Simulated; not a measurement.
# The substitutional impurity N_C in C (Fd-3m) at charge +1, part 2 of 2

One charge state (+1) of a substitutional impurity in C (Fd-3m), run in a cell of 250 host atoms with 1 C taken out and 1 N put in.

Plane-wave PAW DFT, PBEsol and HSE06; relaxation and single points of a defect supercell at fixed charge in a uniform background.

So far. Step 4 (Levels and charges at this geometry): Under PBEsol at one point at (¼, ¼, ¼), the highest filled state is spread over 242 of 250 atoms, and the lowest empty one, 3.77 eV above it, is spread over 35 of 250 atoms.

## (5) Single point

Level of this step: plane-wave PAW DFT, PBEsol; single point of a supercell at fixed charge in a uniform background; PAW set soft_1.

Defect states can disperse in a cell of this size, so the energy is taken again at a 2×2×2 shifted mesh, on the relaxed structure.

The sampling is now a 2×2×2 shifted mesh.

qp1.mesh/input.yaml reads:

```yaml
crystal:
  checkpoint: "../qp1.relax.run"
  host: checkpoint
total_charge: 1
basis:
  ecutwfc: 420
  xc_grid: 2
hamiltonian:
  xc: pbesol
  pseudopotentials: { kind: paw, paw: { folder: soft_1 }, xc_functional: pbe }
kpoints:
  mp_grid: { grid: [2, 2, 2], shift: [0.5, 0.5, 0.5] }
scf:
  occupations: { method: fixed }
  max_iter: 60
output:
  forces: true
  charged_corrections:
    epsilon: 5.87
    static_epsilon: 5.87
    defect_position: [0.45, 0.45, 0.45]
  eigenvalues: true
checkpoint:
  read: "../qp1.relax.run"
  write: "../qp1.mesh.run"
  compress: false
  write_wavefunctions: false
  write_every: 100000
```

Launch:

```bash
dft run input.yaml --threads 32 --pin off --max-ram 84787MiB --backend cuda --events-out ev --progress --plain --runs-dir out --max-vram 78GiB
```

Numbers of over 12 decimals in the logs are rounded to 6 here.

Output:

```text
[...]
GPU FFT provider: cuFFT
GPU libraries: cuBLAS 13.8.1, cuFFT 12.4.0, cuSOLVER 12.3.2
[...]
Crystal: 250 atoms, lattice volume = 1402.539 Å³
Basis set: ecut = 420 eV, 27317 PW (Γ), exchange–correlation on 180×180×180 points (8 copies of the dense FFT grid, shifted against one another)
Bands: 750, of which v1, the nominal top of the filled ones, is band 500 counted from 1 (499 counted from 0)
Symmetry: 6 space group operations
[...]
k-points: 2 of 8 (time reversal used)
[...]
GPU buffer pool allocated for 729000 grid points (all kernels)
[...]
SCF iter   6: F=-61812.008153 eV  HF=-61812.008153 eV  |Δ(HF+E_count)|=   9.25e-8  Δρ=1.23e-6  dr2=1.64e-8  Hψ=5780
SCF 1 converged in 6 iterations: F = -61812.008153 eV  dr2 = 1.64e-8
[...]
SCF converged after 6 iterations
Free energy (F): -61812.008153 eV
[...]
Internal energy: -61812.008153 eV  (E = F + TS)
E sigma→0 (E₀):  -61812.008153 eV
Fermi energy:    13.391810 eV
[...]
--- Forces (eV/Å), atoms counted from 1 ---
  atom   1  C      0.01155723     0.01155723     0.01155723
  atom   2  C     -0.01170217    -0.01170217    -0.01170217
  [... 4 atoms left out ...]
  [... 244 more lines of this table ...]
  max |Σ_I F_I| component: 6.07e-6 eV/Å
--- Charged-cell corrections in eV (Makov–Payne, q = +1.000 e, ε = 5.870) ---
[...]
E_corr1          = +0.316484  (monopole, q²α_M/2εL)
[...]
--- Band table (eV) ---
[...]
```

It took 3.2 s on 1 × NVIDIA GB200 with 32 threads of Arm Neoverse V2, shared host; peak memory 1.5 GiB.

Under PBEsol at a 2×2×2 shifted mesh the largest force component on this structure is 0.02 eV/Å. Filled and empty levels lie 3.78 eV apart.

## (6) Single point on the relaxed structure, HSE06

Exact exchange opens the gap and lessens the self-interaction that spreads bound carriers; this run is a single point, since a relaxation would cost many times more. This run also reports how far each state near the gap is spread.

The sampling is now the zone centre alone.

qp1.hyb/input.yaml reads:

```yaml
crystal:
  checkpoint: "../qp1.relax.run"
  host: checkpoint
total_charge: 1
basis:
  ecutwfc: 420
  xc_grid: 2
hamiltonian:
  xc: hse06
  pseudopotentials: { kind: paw, paw: { folder: soft_1 } }
kpoints:
  mp_grid: { grid: [1, 1, 1] }
scf:
  occupations: { method: fixed }
  max_iter: 60
output:
  forces: true
  charged_corrections:
    epsilon: 5.87
    static_epsilon: 5.87
    defect_position: [0.45, 0.45, 0.45]
  eigenvalues: true
  eigenstates: { localisation: true }
checkpoint:
  read: "../qp1.relax.run"
  write: "../qp1.hyb.run"
  compress: false
  write_wavefunctions: false
  write_every: 100000
```

Output:

```text
[...]
Warning: checkpoint.read: hamiltonian.xc differs: saved pbesol, current hse06; the SCF iterates under this deck's functional from the saved state
[...]
davidson cushion auto → on  (no smearing: the cushion is to keep the highest requested band from converging to the state above it; pin scf.eigensolver.cushion to override)
[...]
Crystal: 250 atoms, lattice volume = 1402.539 Å³
Basis set: ecut = 420 eV, 27317 PW (Γ), exchange–correlation on 180×180×180 points (8 copies of the dense FFT grid, shifted against one another)
Bands: 750, of which v1, the nominal top of the filled ones, is band 500 counted from 1 (499 counted from 0)
Symmetry: 6 space group operations
[...]
k-points: 1
[...]
SCF iter   2: F=—  HF=-62843.114916 eV  |Δ(HF+E_count)|=   1.30e-1  Δρ=2.26e-3  dr2=6.27e-2  Hψ=1654
[...]
hybrid outer 2: dexx = +1.596e-6 eV, tail = 2.93e-8 eV, Δε = 8.60e-4 eV (about 1.55e-5 eV left of the loop's levels), ΔF = 9.20e-4 eV/Å (tail 2.01e-4)
hybrid SCF converged: 2 outer / 11 inner (+4 warm-up), last move |dexx| = 1.60e-6 eV, tail = 2.93e-8 eV
Stability not checked: this state was not tested for a lower state beside it, because the functional holds exact exchange (a hybrid, or Hartree-Fock), whose exchange loop this test does not read (fock_operator; see scf.lower_state_search)
Free energy (F): -62862.366595 eV
[...]
Internal energy: -62862.366595 eV  (E = F + TS)
E sigma→0 (E₀):  -62862.366595 eV
Fermi energy:    12.933352 eV
[...]
--- Forces (eV/Å), atoms counted from 1 ---
  atom   1  C      0.01299713     0.01299713     0.01299713
  atom   2  C     -0.01303153    -0.01303153    -0.01303153
  [... 4 atoms left out ...]
  [... 244 more lines of this table ...]
  max |Σ_I F_I| component: 6.74e-6 eV/Å
--- Charged-cell corrections in eV (Makov–Payne, q = +1.000 e, ε = 5.870) ---
[...]
E_corr1          = +0.316484  (monopole, q²α_M/2εL)
[...]
--- Band table (eV) ---
[...]
```

The job ended after 19 s (1 × NVIDIA GB200 with 32 threads; peak memory 3 GiB).

Under HSE06 at the zone centre alone the largest force component on this structure is 0.06 eV/Å.

Under HSE06 at the zone centre alone, the highest filled state is spread over 243 of 250 atoms, and the lowest empty one, 4.83 eV above it, is spread over 48 of 250 atoms.

From the caveats of place-levels on the HSE06 run of this state at the zone centre alone, each cut to its opening words:

- charge +1: how wide its charge is, is not read beside other atoms or cores, and a band state would take no correction
- charge +1: its only k-point is the zone centre, where a defect's energies can be off by tenths of an eV or more

## (7) Results

```json
{"charge": "+1", "total moment": "none, the run has no spin polarisation", "energy gained in the first finished relaxation of this state as set up": "8.75 eV, from the randomly displaced start", "largest displacement from the ideal sites (PBEsol)": "0.01 Å", "neighbours of N126 (PBEsol)": "C 1.55, C 1.55, C 1.55, C 1.55, C 2.51, C 2.51, C 2.51, C 2.51, C 2.51, C 2.51, C 2.51, C 2.51, C 2.51, C 2.51 Å", "correction by place-levels, image charge and alignment (HSE06)": "0.32 eV", "move of N126 off its site": "0.00 Å", "highest filled state at the first k-point (PBEsol, one point at (¼, ¼, ¼))": "spread over 242 of 250 atoms", "lowest empty state at the first k-point (PBEsol, one point at (¼, ¼, ¼))": "3.77 eV above it, spread over 35 of 250 atoms", "highest filled state at the first k-point (HSE06, zone centre alone)": "spread over 243 of 250 atoms", "lowest empty state at the first k-point (HSE06, zone centre alone)": "4.83 eV above it, spread over 48 of 250 atoms"}
```

At charge +1 the cell relaxes by 8.75 eV from its start (a figure that depends in part on that start) in its first finished relaxation; after the last one (PBEsol) atoms stand up to 0.01 Å from the ideal sites; at the first k-point (PBEsol, one point at (¼, ¼, ¼)) the highest filled state is spread over 242 of 250 atoms and the lowest empty one lies 3.77 eV above it. place-levels (HSE06) holds charge +1 at 0 μB, and puts (+1/0) at 3.38 eV above the valence top, with a gap of 5.33 eV. The energy fell by 8.752 eV from the randomly displaced start; against the sites as typed, C125 ends farthest off, by 0.01 Å. Limits (PBEsol results): one k-point off the zone centre stands for the whole zone; PBEsol makes the gap too small and tends to spread out bound carriers.

[Logs are printed without paths, hosts, clocks, repeated set-up lines and the standing remarks that a program may print on its own settings, such as how far it seeks lower states.]

[Hosts, paths, dates, database ids (printed as entryN), source tags and the programs' standing remarks are cut or masked in the printed files.]

[A defect's name tells the site on which it was built; relaxed atoms can leave that site.]

[For some hosts the program warned that the k-mesh of the response run may be too coarse for force constants and the static dielectric constant; such warnings are not shown here.]
